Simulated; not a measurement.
# H_Cl in AgCl (Fm-3m), charge −1

One charge state (−1) of a hydrogen on a lattice site in AgCl (Fm-3m), run in a cell of 54 host atoms with 1 Cl taken out and 1 H put in.

Main program and level: unnamed code; plane-wave PAW DFT, r2SCAN; relaxation and single points of a defect supercell at fixed charge in a uniform background.

**1. Set-up**

The cell holds 54 atoms: 27 Ag, 26 Cl and 1 H. Its edges and angles: a = 11.763 Å, b = 11.763 Å, c = 11.763 Å, α = 60.0°, β = 60.0°, γ = 60.0°. It derives from AgCl (space group Fm-3m). Nearest the centre at fractional (0.500, 0.500, 0.500): H28 at 0.00 Å, Ag51 at 2.77 Å, Ag47 at 2.77 Å, Ag35 at 2.77 Å, Ag45 at 2.77 Å, Ag29 at 2.77 Å, Ag33 at 2.77 Å, Cl10 at 3.92 Å. The cell carries charge −1.

Coordinates:

```xyz
54
Lattice="0.0000 8.3180 8.3180 8.3180 0.0000 8.3180 8.3180 8.3180 0.0000" Properties=species:S:1:pos:R:3 pbc="T T T"
Ag    0.0000    0.0000    0.0000
Cl    2.7727    2.7727    2.7727
Ag    2.7727    2.7727    0.0000
Cl    5.5453    5.5453    2.7727
Ag    5.5453    5.5453    0.0000
Cl    8.3180    8.3180    2.7727
Ag    2.7727    0.0000    2.7727
Cl    5.5453    2.7727    5.5453
Ag    5.5453    2.7727    2.7727
Cl    8.3180    5.5453    5.5453
Ag    8.3180    5.5453    2.7727
Cl   11.0907    8.3180    5.5453
Ag    5.5453    0.0000    5.5453
Cl    8.3180    2.7727    8.3180
Ag    8.3180    2.7727    5.5453
Cl   11.0907    5.5453    8.3180
Ag   11.0907    5.5453    5.5453
Cl   13.8633    8.3180    8.3180
Ag    0.0000    2.7727    2.7727
Cl    2.7727    5.5453    5.5453
Ag    2.7727    5.5453    2.7727
Cl    5.5453    8.3180    5.5453
Ag    5.5453    8.3180    2.7727
Cl    8.3180   11.0907    5.5453
Ag    2.7727    2.7727    5.5453
Cl    5.5453    5.5453    8.3180
Ag    5.5453    5.5453    5.5453
H     8.3180    8.3180    8.3180
Ag    8.3180    8.3180    5.5453
Cl   11.0907   11.0907    8.3180
Ag    5.5453    2.7727    8.3180
Cl    8.3180    5.5453   11.0907
Ag    8.3180    5.5453    8.3180
Cl   11.0907    8.3180   11.0907
Ag   11.0907    8.3180    8.3180
Cl   13.8633   11.0907   11.0907
Ag    0.0000    5.5453    5.5453
Cl    2.7727    8.3180    8.3180
Ag    2.7727    8.3180    5.5453
Cl    5.5453   11.0907    8.3180
Ag    5.5453   11.0907    5.5453
Cl    8.3180   13.8633    8.3180
Ag    2.7727    5.5453    8.3180
Cl    5.5453    8.3180   11.0907
Ag    5.5453    8.3180    8.3180
Cl    8.3180   11.0907   11.0907
Ag    8.3180   11.0907    8.3180
Cl   11.0907   13.8633   11.0907
Ag    5.5453    5.5453   11.0907
Cl    8.3180    8.3180   13.8633
Ag    8.3180    8.3180   11.0907
Cl   11.0907   11.0907   13.8633
Ag   11.0907   11.0907   11.0907
Cl   13.8633   13.8633   13.8633
```

Known beforehand: the electronic dielectric constant, 5.33, and the static one, 16.41, computed on the host (DFPT, PBEsol, on the r2SCAN cell), and a cell off the functional's own equilibrium shifts the ionic part.

The cell's shortest repeat is 11.8 Å.

The total moment is held at 1 μB.

**2. Relaxation, r2SCAN**

Random displacements of about 0.05 Å break the site symmetry at the start, so that the relaxation can reach a distorted minimum if there is one. Forces are taken at one point at (¼, ¼, ¼). The cell holds 1 electron more than the neutral one, with a uniform background that keeps it neutral on the whole. The electron count is odd, so at least one spin is unpaired; this run locks the moment at 1 μB.

Input file qm1_M1.relax/input.yaml:

```yaml
crystal:
  lattice:
    - [0.0, 2.772663, 2.772663]
    - [2.772663, 0.0, 2.772663]
    - [2.772663, 2.772663, 0.0]
  atoms:
    - { symbol: Ag, position: [0.0, 0.0, 0.0] }
    - { symbol: Cl, position: [0.5, 0.5, 0.5] }
  supercell: [3, 3, 3]
  defects: [{ substitution: { at: 27, symbol: H } }]
total_charge: -1
basis:
  ecutwfc: 500
  xc_grid: 2
hamiltonian:
  xc: r2scan
  pseudopotentials: { kind: paw, paw: { folder: soft_1 } }
kpoints:
  mp_grid: { grid: [1, 1, 1], shift: [0.25, 0.25, 0.25] }
magnetization:
  spin_polarized: true
  initial_magnetization: 1
  spin_locking: { lock_magnetization: hard }
scf:
  occupations: { method: fixed }
  max_iter: 60
output:
  forces: true
  charged_corrections: { epsilon: 5.33, static_epsilon: 16.41 }
relax:
  f_tol: 0.02
  max_steps: 80
  random_displacement: { amplitude: 0.05, seed: 8268 }
checkpoint:
  write: "../qm1_M1.relax.run"
  compress: false
  write_wavefunctions: true
  write_every: 100000
```

The run is started by

```bash
$ dft run input.yaml --threads 4 --pin off --max-ram 15073MiB --backend cpu --events-out ev --progress --plain --runs-dir out
```

Numbers of over 12 decimals in the logs are rounded to 6 here.

The log of the run:

```text
[... repeated set-up lines and file paths are left out, and long positions are rounded to six places ...]
Warning: This run holds its total moment fixed (magnetization.spin_locking.lock_magnetization: hard) and mixes its density by anderson or broyden (scf.mixing.algorithm, typed or taken by auto). [...]
Engine: dft, x86_64-unknown-linux-gnu
Pseudopotentials: kind: paw
Pseudopotential: Ag, paw, valence charge 19, recommended cutoff 500 eV (meta_gga), soft_1/Ag.paw
Pseudopotential: Cl, paw, valence charge 7, recommended cutoff 500 eV (meta_gga), soft_1/Cl.paw
Pseudopotential: H, paw, valence charge 1, recommended cutoff 500 eV (meta_gga), soft_1/H.paw
Functional definition: r2SCAN
  parameter k0 = 0.174
  parameter k1 = 0.065
  parameter a1 = 4.9479
  exchange = r2scan_x(k0 = k0, k1 = k1, a1 = a1)
  correlation = r2scan_c
Crystal: 54 atoms, lattice volume = 1151.026 Å³
Basis set: ecut = 500 eV, 29123 PW (Γ), exchange–correlation on 180×180×180 points (8 copies of the dense FFT grid, shifted against one another)
Bands: 419, of which v1, the nominal top of the filled ones, is band 349 counted from 1 (348 counted from 0)
Symmetry: 1 space group operations
k-points: 1
Non-local potential: Ag, projectors of the file, l = 0: 3, l = 1: 2, l = 2: 2, l = 3: 1
Non-local potential: Cl, projectors of the file, l = 0: 2, l = 1: 2, l = 2: 1
Non-local potential: H, projectors of the file, l = 0: 2, l = 1: 1
PAW form: soft (Blöchl's): semilocal exchange-correlation on the pseudo side does not see the compensation charge
PAW frozen core: Ag, regenerated for the run's functional (the file was generated under x = pbe(κ = 0.804, μ = 0.219515), c = pbe(β = 0.066725))
PAW frozen core: Cl, regenerated for the run's functional (the file was generated under x = pbe(κ = 0.804, μ = 0.219515), c = pbe(β = 0.066725))
PAW one-centre angular grid: Ag, 590 points (default); XC on 160 Gauss nodes
PAW one-centre angular grid: Cl, 302 points (default); XC on 160 Gauss nodes
PAW one-centre angular grid: H, 302 points (default); XC on 160 Gauss nodes
Starting moments: Σ|m| = 1 μB on 54 of 54 sites
Initial wavefunctions: pseudopotential atomic-orbital guess
Functional: x = r2scan, c = r2scan; τ floored in thin density (d = 2e-4 eV/Å³)
SCF iter   1: F=—  HF=-233531.853477 eV  |F-HF|=—  |Δ(HF+E_count)|=         —  Δρ=2.90e-2 (↑2.79e-2 ↓2.90e-2)  dr2=5.02e1  dr2_τ=1.50e-1  dr2_m=6.51e-3  M=1.000 μB ∫|m|=1.000 μB  β_m=1.20  ethr=3.10e-3  ⟨swp⟩=5.0  Hψ=2276  notcnv=0  defer=134
preconditioner: auto → Resta (q_TF=auto, 2.509 Å⁻¹)  ε∞=5.7  [insulator: Δε(μ)=0.960 eV  Ē_g=11.076 eV  n_scr=330 (ndim 8)  ℏωp=24.0 eV  f_vac=0.013  ε∞_Penn≈5.7]
spin=Collinear: Resta preconditioning applied to the charge; magnetization (m = ρ↑ − ρ↓) channel mixes plain (no charge-response kernel on spin).
SCF iter   2: F=—  HF=-233521.000713 eV  |F-HF|=—  |Δ(HF+E_count)|=    1.09e1  Δρ=1.53e-2 (↑1.53e-2 ↓1.53e-2)  dr2=1.68e1  dr2_τ=1.18e-1  dr2_m=2.14e-4  M=1.000 μB ∫|m|=1.043 μB  β_m=1.20  ethr=3.10e-3  ⟨swp⟩=2.5  Hψ=1214  notcnv=0  defer=136  κ⁻¹=1.0e0(r=1)
SCF iter   3: F=—  HF=-233516.445200 eV  |F-HF|=—  |Δ(HF+E_count)|=    4.56e0  Δρ=5.82e-3 (↑5.82e-3 ↓5.78e-3)  dr2=1.14e0  dr2_τ=7.73e-3  dr2_m=1.60e-4  M=1.000 μB ∫|m|=1.074 μB  β_m=1.20  ethr=2.40e-3  ⟨swp⟩=4.0  Hψ=1156  notcnv=0  defer=136  κ⁻¹=1.6e-2(r=2)
SCF iter   4: F=—  HF=-233516.402910 eV  |F-HF|=—  |Δ(HF+E_count)|=   4.23e-2  Δρ=3.27e-3 (↑3.23e-3 ↓3.27e-3)  dr2=3.49e-1  dr2_τ=2.74e-3  dr2_m=7.40e-5  M=1.000 μB ∫|m|=1.071 μB  β_m=1.20  ethr=1.64e-4  ⟨swp⟩=2.5  Hψ=1373  notcnv=0  defer=137  κ⁻¹=6.7e-3(r=3)
SCF iter   5: F=—  HF=-233516.412063 eV  |F-HF|=—  |Δ(HF+E_count)|=   9.15e-3  Δρ=1.06e-3 (↑1.01e-3 ↓1.06e-3)  dr2=7.19e-2  dr2_τ=4.88e-4  dr2_m=3.59e-5  M=1.000 μB ∫|m|=1.081 μB  β_m=1.20  ethr=5.00e-5  ⟨swp⟩=3.0  Hψ=1361  notcnv=0  defer=137  κ⁻¹=6.5e-4(r=4)
SCF iter   6: F=—  HF=-233516.411291 eV  |F-HF|=—  |Δ(HF+E_count)|=   7.72e-4  Δρ=7.05e-4 (↑6.81e-4 ↓7.05e-4)  dr2=2.16e-2  dr2_τ=3.65e-4  dr2_m=4.83e-5  M=1.000 μB ∫|m|=1.091 μB  β_m=1.20  ethr=1.03e-5  ⟨swp⟩=3.5  Hψ=1182  notcnv=0  defer=137  κ⁻¹=1.3e-4(r=5)
SCF iter   7: F=—  HF=-233516.410763 eV  |F-HF|=—  |Δ(HF+E_count)|=   5.28e-4  Δρ=2.92e-4 (↑2.92e-4 ↓2.88e-4)  dr2=2.55e-3  dr2_τ=3.87e-5  dr2_m=5.95e-6  M=1.000 μB ∫|m|=1.088 μB  β_m=1.20  ethr=3.10e-6  ⟨swp⟩=2.0  Hψ=1203  notcnv=0  defer=137  κ⁻¹=3.9e-5(r=6)
SCF iter   8: F=—  HF=-233516.414712 eV  |F-HF|=—  |Δ(HF+E_count)|=   3.95e-3  Δρ=2.02e-4 (↑1.84e-4 ↓2.02e-4)  dr2=1.48e-3  dr2_τ=3.76e-5  dr2_m=3.69e-6  M=1.000 μB ∫|m|=1.089 μB  β_m=1.20  ethr=3.66e-7  ⟨swp⟩=2.0  Hψ=1192  notcnv=0  defer=137  κ⁻¹=5.0e-6(r=7)
SCF iter   9: F=—  HF=-233516.414667 eV  |F-HF|=—  |Δ(HF+E_count)|=   4.49e-5  Δρ=4.47e-5 (↑4.47e-5 ↓4.40e-5)  dr2=5.73e-5  dr2_τ=1.53e-6  dr2_m=2.00e-6  M=1.000 μB ∫|m|=1.091 μB  β_m=1.20  ethr=2.12e-7  ⟨swp⟩=2.0  Hψ=1192  notcnv=0  defer=137  κ⁻¹=2.2e-6(r=8)
SCF iter  10: F=—  HF=-233516.414673 eV  |F-HF|=—  |Δ(HF+E_count)|=   6.52e-6  Δρ=2.74e-5 (↑2.56e-5 ↓2.74e-5)  dr2=2.05e-5  dr2_τ=6.61e-7  dr2_m=1.62e-7  M=1.000 μB ∫|m|=1.090 μB  β_m=1.20  ethr=8.23e-9  ⟨swp⟩=2.5  Hψ=1204  notcnv=0  defer=137  κ⁻¹=2.2e-7(r=8)
SCF iter  11: F=—  HF=-233516.414680 eV  |F-HF|=—  |Δ(HF+E_count)|=   7.02e-6  Δρ=1.28e-5 (↑1.28e-5 ↓1.18e-5)  dr2=3.97e-6  dr2_τ=1.16e-7  dr2_m=2.29e-7  M=1.000 μB ∫|m|=1.091 μB  β_m=1.20  ethr=1.43e-9  ⟨swp⟩=4.0  Hψ=2047  notcnv=0  κ⁻¹=4.1e-6(r=8)
SCF iter  12: F=-233516.414677 eV  HF=-233516.414678 eV  |F-HF|=1.51e-6  |Δ(HF+E_count)|=   1.82e-6  Δρ=6.22e-6 (↑4.89e-6 ↓6.22e-6)  dr2=1.43e-6  dr2_τ=2.65e-8  dr2_m=4.38e-8  M=1.000 μB ∫|m|=1.091 μB  ethr=5.69e-10  ⟨swp⟩=3.0  Hψ=1998  notcnv=0
SCF 1 converged in 12 iterations: F = -233516.414677 eV  dr2 = 1.43e-6
  greatest PAW one-centre occupation: 1.002 electrons in one spin orbital (limit 2), on the Ag atom at site 38 (counted from 0), in its partial waves of l = 0
relax step   1: F+E_penalty+E_count = -233516.41467689 eV  Δ(F+E_penalty+E_count) = +0.000e0 eV  max|allowed force component| = 5.313e-1 eV/Å  Δτ_max = 0.0000 Å  (12 SCF iters, dr2 threshold 1.00e-5 eV, accepted)
[... the SCF cycles and remarks between the steps are left out from here to the last step ...]
relax step   2: F+E_penalty+E_count = -233517.01677832 eV  Δ(F+E_penalty+E_count) = -6.021e-1 eV  max|allowed force component| = 5.536e-1 eV/Å  Δτ_max = 0.1939 Å  (8 SCF iters, dr2 threshold 1.76e-5 eV, accepted)
[...]
SCF iter   4: F=—  HF=-233518.349841 eV  |F-HF|=—  |Δ(HF+E_count)|=   5.81e-5  Δρ=4.06e-5 (↑4.06e-5 ↓4.04e-5)  dr2=3.99e-5  dr2_τ=6.08e-7  dr2_m=3.99e-7  M=1.000 μB ∫|m|=1.095 μB  β_m=1.20  ethr=1.27e-7  ⟨swp⟩=2.5  Hψ=1322  notcnv=0  defer=126  κ⁻¹=3.1e-4(r=3)
SCF iter   5: F=—  HF=-233518.352162 eV  |F-HF|=—  |Δ(HF+E_count)|=   2.32e-3  Δρ=2.76e-5 (↑2.73e-5 ↓2.76e-5)  dr2=2.14e-5  dr2_τ=2.57e-7  dr2_m=3.82e-8  M=1.000 μB ∫|m|=1.095 μB  β_m=1.20  ethr=5.72e-9  ⟨swp⟩=2.0  Hψ=954  notcnv=0  defer=126  κ⁻¹=7.8e-5(r=4)
SCF iter   6: F=—  HF=-233518.352167 eV  |F-HF|=—  |Δ(HF+E_count)|=   5.02e-6  Δρ=6.62e-6 (↑6.62e-6 ↓6.28e-6)  dr2=2.54e-6  dr2_τ=2.31e-8  dr2_m=3.36e-8  M=1.000 μB ∫|m|=1.095 μB  β_m=1.20  ethr=3.07e-9  ⟨swp⟩=2.0  Hψ=1396  notcnv=0  defer=126  κ⁻¹=1.8e-5(r=5)
SCF iter   7: F=—  HF=-233518.352167 eV  |F-HF|=—  |Δ(HF+E_count)|=   2.10e-7  Δρ=5.08e-6 (↑5.08e-6 ↓5.05e-6)  dr2=7.17e-7  dr2_τ=1.03e-8  dr2_m=3.78e-9  M=1.000 μB ∫|m|=1.095 μB  β_m=1.20  ethr=3.64e-10  ⟨swp⟩=2.0  Hψ=1245  notcnv=0  defer=126  κ⁻¹=4.4e-6(r=6)
SCF iter   8: F=—  HF=-233518.352167 eV  |F-HF|=—  |Δ(HF+E_count)|=   2.14e-7  Δρ=2.89e-6 (↑2.89e-6 ↓2.89e-6)  dr2=2.08e-7  dr2_τ=3.12e-9  dr2_m=1.48e-9  M=1.000 μB ∫|m|=1.095 μB  β_m=1.20  ethr=1.03e-10  ⟨swp⟩=2.0  Hψ=1377  notcnv=0  defer=126  κ⁻¹=1.0e-6(r=7)
SCF iter   9: F=-233518.352167 eV  HF=-233518.352167 eV  |F-HF|=2.65e-9  |Δ(HF+E_count)|=   9.41e-8  Δρ=9.67e-7 (↑9.36e-7 ↓9.67e-7)  dr2=3.30e-8  dr2_τ=3.12e-10  dr2_m=1.86e-10  M=1.000 μB ∫|m|=1.095 μB  ethr=1.43e-11  ⟨swp⟩=3.5  Hψ=2428  notcnv=0
SCF 27 converged in 9 iterations: F = -233518.352167 eV  dr2 = 3.30e-8
relax step  27: F+E_penalty+E_count = -233518.35216705 eV  Δ(F+E_penalty+E_count) = -1.357e-3 eV  max|allowed force component| = 7.837e-3 eV/Å  Δτ_max = 0.0183 Å  (9 SCF iters, accepted)
NSCF: frozen V_eff on 1 k-points
the band table was solved once a step of the walk had ended and its energy, with any forces and stress, was formed, with the checks that follow a solve (3317 applications of the Hamiltonian). They found nothing against the state; [...]
iter 1 solved again at ethr=4.74e-12 eV; its pass at ethr=3.10e-3 eV (dr2=3.30e-8 eV) is discarded
SCF iter   1: F=—  HF=-233518.352167 eV  |F-HF|=—  |Δ(HF+E_count)|=         —  Δρ=9.67e-7 (↑9.36e-7 ↓9.67e-7)  dr2=3.30e-8  dr2_τ=3.12e-10  dr2_m=1.86e-10  M=1.000 μB ∫|m|=1.095 μB  β_m=1.20  ethr=4.74e-12  ⟨swp⟩=1.0  Hψ=2326  notcnv=0
SCF iter   2: F=-233518.352167 eV  HF=-233518.352167 eV  |F-HF|=2.10e-9  |Δ(HF+E_count)|=  4.95e-10  Δρ=6.74e-7 (↑6.74e-7 ↓6.72e-7)  dr2=1.87e-8  dr2_τ=1.35e-10  dr2_m=8.83e-12  M=1.000 μB ∫|m|=1.095 μB  ethr=4.73e-12  ⟨swp⟩=2.0  Hψ=1543  notcnv=0
SCF 28 converged in 2 iterations: F = -233518.352167 eV  dr2 = 1.87e-8
NSCF: frozen V_eff on 1 k-points
the band table was solved once a step of the walk had ended and its energy, with any forces and stress, was formed, with the checks that follow a solve (2313 applications of the Hamiltonian). They found nothing against the state; [...]
SCF converged after 2 iterations
Stability not checked: this state was not tested for a lower state beside it, because the mixer in use, unlike msr1, does not test its closes by its own steps (another_mixer; see scf.mixing.algorithm and scf.lower_state_search)
Magnetization: 1.0000 μB (349.0000 up, 348.0000 down)
Absolute magnetization: 1.1285 μB (∫|ρ↑−ρ↓|, with the PAW one-centre terms)
Spin contamination: 0.0025 ħ² per cell (⟨S²⟩ above its minimum at these occupations)
Per-site moments (μB) at R_I (Å): [(0.00146828, 1.029007), (0.000995204, 1.139582), (0.00262003, 1.127449), [... 51 left out ...]
Free energy (F): -233518.352167 eV
Harris-Foulkes:  -233518.352167 eV  (|F-HF|=2.10e-9)
Internal energy: -233518.352167 eV  (E = F + TS)
E sigma→0 (E₀):  -233518.352167 eV
Fermi energy:    9.097649 (↑ 9.097649, ↓ 7.471659) eV
--- Per-component energies (eV) ---
  E_band       = -10529.110327
  E_kinetic    = 16682.872051
  E_local      = -86420.698470  (includes V_loc(G=0)·N_el)
  E_nonlocal   = 1774.239197
  E_hartree    = 40176.000656
  E_xc         = -6743.661794
  E_vxc        = -9273.620475  (∫ρ·V_xc dr)
  E_paw        = -124827.839932  (= ΣΔE_a)
  E_vpaw       = -14244.550542  (= ΣTr[D̂ρ^β])
  E_aug_tail   = 0.004672  (compensation charges beyond the density's cutoff)
  E_vtau       = 600.639256  (kinetic-family band-sum trace: ∫τ·v_τ [+ j·A + Jᵃ·Aᵃ] dr)
  E_ewald      = -74141.970713
  E_core_change = -17.297833  (= ΣΔE_core)
  E_smearing   = -0.000000  (= −TS)
  E_closure    = -0.000000  (closes the sum)
  E_deformation_potential = -13.952924  (in the stress; not in F)
  Σ components = -233518.352167   (vs F -233518.352167, Δ=0.00e0)
--- Forces (eV/Å), atoms counted from 1 ---
  atom   1  Ag     0.00105539     0.00309682     0.00000019
  atom   2  Cl     0.00293229     0.00147701    -0.00046885
  [... 7 atoms left out ...]
  atom  10  Cl    -0.00101601    -0.00013632    -0.00214705
  [... 1 atom left out ...]
  atom  12  Cl    -0.00033370     0.00041286     0.00010815
  [... 3 atoms left out ...]
  atom  16  Cl     0.00091656    -0.00034464     0.00150863
  [... 11 atoms left out ...]
  atom  28  H      0.00350350     0.00144342    -0.00120548
  atom  29  Ag    -0.00363597    -0.00172534     0.00306760
  [... 3 atoms left out ...]
  atom  33  Ag     0.00178368     0.00788049     0.00220444
  [... 1 atom left out ...]
  atom  35  Ag    -0.00384026    -0.00356350     0.00280084
  [... 9 atoms left out ...]
  atom  45  Ag     0.00081763    -0.00254553    -0.00375720
  [... 1 atom left out ...]
  atom  47  Ag    -0.00116273    -0.00661787    -0.00082739
  [... 3 atoms left out ...]
  atom  51  Ag     0.00194177    -0.00402341    -0.00355365
  [... 3 atoms left out ...]
  max |Σ_I F_I| component: 2.29e-3 eV/Å
--- Charged-cell corrections in eV (Makov–Payne, q = -1.000 e, ε = 16.410) ---
  F (periodic)     = -233518.352167  (uncorrected; the corrections below are reported, never added to it)
  E_corr1          = +0.120918  (monopole, q²α_M/2εL)
  F Makov-Payne    = -233518.231249  (F + E_corr1; no measured alignment; for a localised charge, not one spread in a band: unchecked)
  no potential alignment in this run, which stands beside a crystal: run the host's input off dft write-host-input, and read the two finished runs by dft place-levels (neither reads a slab, a wire or a sheet, whose cell leaves a vacuum)
--- Band table (eV) ---
  k-point 0 ↑: bands = ["-85.6496", "-85.4904", "-85.2288", "-85.2155", [... 411 left out ...] "16.2932", "16.3109", "16.3498", "16.3739"]
  k-point 0 ↓: bands = ["-85.5933", "-85.4526", "-85.1961", "-85.1832", [... 411 left out ...] "16.3084", "16.3243", "16.3625", "16.3854"]
--- Relaxed structure (27 steps of the walk, 26 accepted, 0 SCFs on fresh bases) ---
  F+E_penalty+E_count = -233518.35216705 eV   max|allowed force component| = 7.837e-3 eV/Å
  atoms:
    - { symbol: Ag, position: [-0.000731, -0.004102, 0.001628] }
    - { symbol: Cl, position: [0.167107, 0.167451, 0.168090] }
    [... 7 atoms left out ...]
    - { symbol: Cl, position: [0.161242, 0.508018, 0.492654] }
    [... 1 atom left out ...]
    - { symbol: Cl, position: [0.169813, 0.503847, 0.831736] }
    [... 3 atoms left out ...]
    - { symbol: Cl, position: [0.174954, 0.825141, 0.491143] }
    [... 11 atoms left out ...]
    - { symbol: H, position: [0.483830, 0.409607, 0.486321] }
    - { symbol: Ag, position: [0.340443, 0.357949, 0.647435] }
    [... 3 atoms left out ...]
    - { symbol: Ag, position: [0.405742, 0.605461, 0.409055] }
    [... 1 atom left out ...]
    - { symbol: Ag, position: [0.380194, 0.645309, 0.639484] }
    [... 9 atoms left out ...]
    - { symbol: Ag, position: [0.645847, 0.361056, 0.342066] }
    [... 1 atom left out ...]
    - { symbol: Ag, position: [0.590418, 0.397242, 0.594042] }
    [... 3 atoms left out ...]
    - { symbol: Ag, position: [0.637643, 0.643778, 0.381912] }
    [... 3 atoms left out ...]
```

Run time: 17 min. Hardware: 4 threads of Intel Xeon 6975P-C (Granite Rapids), shared host; peak memory 7.1 GiB.

The steps of the relaxation (22 of 27):

```tsv
step	energy less that of the first step (eV)	largest force component (eV/Å)
1	0.0000	0.5313
2	-0.6021	0.5536
3	-1.0935	0.6255
5	-1.8015	0.2090
6	-1.8432	0.0376
7	-1.8474	0.0105
8	-1.8477	0.0303
10	-1.8497	0.0161
11	-1.8534	0.0814
12	-1.8552	0.0342
13	-1.8590	0.0644
15	-1.8681	0.0368
16	-1.8788	0.0381
17	-1.8860	0.0437
18	-1.8885	0.0765
20	-1.9051	0.0361
21	-1.9151	0.1024
22	-1.9198	0.0697
23	-1.9163	0.0780
25	-1.9334	0.0332
26	-1.9361	0.0221
27	-1.9375	0.0078
```

Relaxation step 23 was tried and not accepted.

The atoms that moved most (Å, from the sites as typed, ahead of the random displacement, the mean shift of all atoms taken out):

```tsv
atom	dx	dy	dz	length
H28	-0.873	-0.251	-0.883	1.267
Ag47	-0.079	-1.241	-0.099	1.248
Ag33	0.114	1.229	0.097	1.238
Ag51	0.207	0.160	-0.428	0.502
Ag35	-0.411	0.161	0.215	0.491
Ag45	0.296	-0.104	0.061	0.320
Cl38	0.309	0.033	0.068	0.318
Cl6	0.064	0.033	0.293	0.302
```

The largest force component ends at 0.0078 eV/Å, within the tolerance of 0.02 eV/Å. The energy fell by 1.94 eV, counted from the randomly displaced start.

Neighbours of H28 at the end:

```tsv
atom	distance (Å)
Ag29	1.866
Ag45	1.867
Ag33	1.898
Ag47	2.103
Cl22	2.884
Cl10	3.340
Cl26	3.344
Ag51	3.428
Ag35	3.441
```

[end of part 1 of 2]

[Logs are printed without paths, hosts, clocks, repeated set-up lines and the standing remarks that a program may print on its own settings, such as how far it seeks lower states.]

[Hosts, paths, dates, database ids (printed as entryN), source tags and the programs' standing remarks are cut or masked in the printed files.]

[A defect's name tells the site on which it was built; relaxed atoms can leave that site.]

[For some hosts the program warned that the k-mesh of the response run may be too coarse for force constants and the static dielectric constant; such warnings are not shown here.]
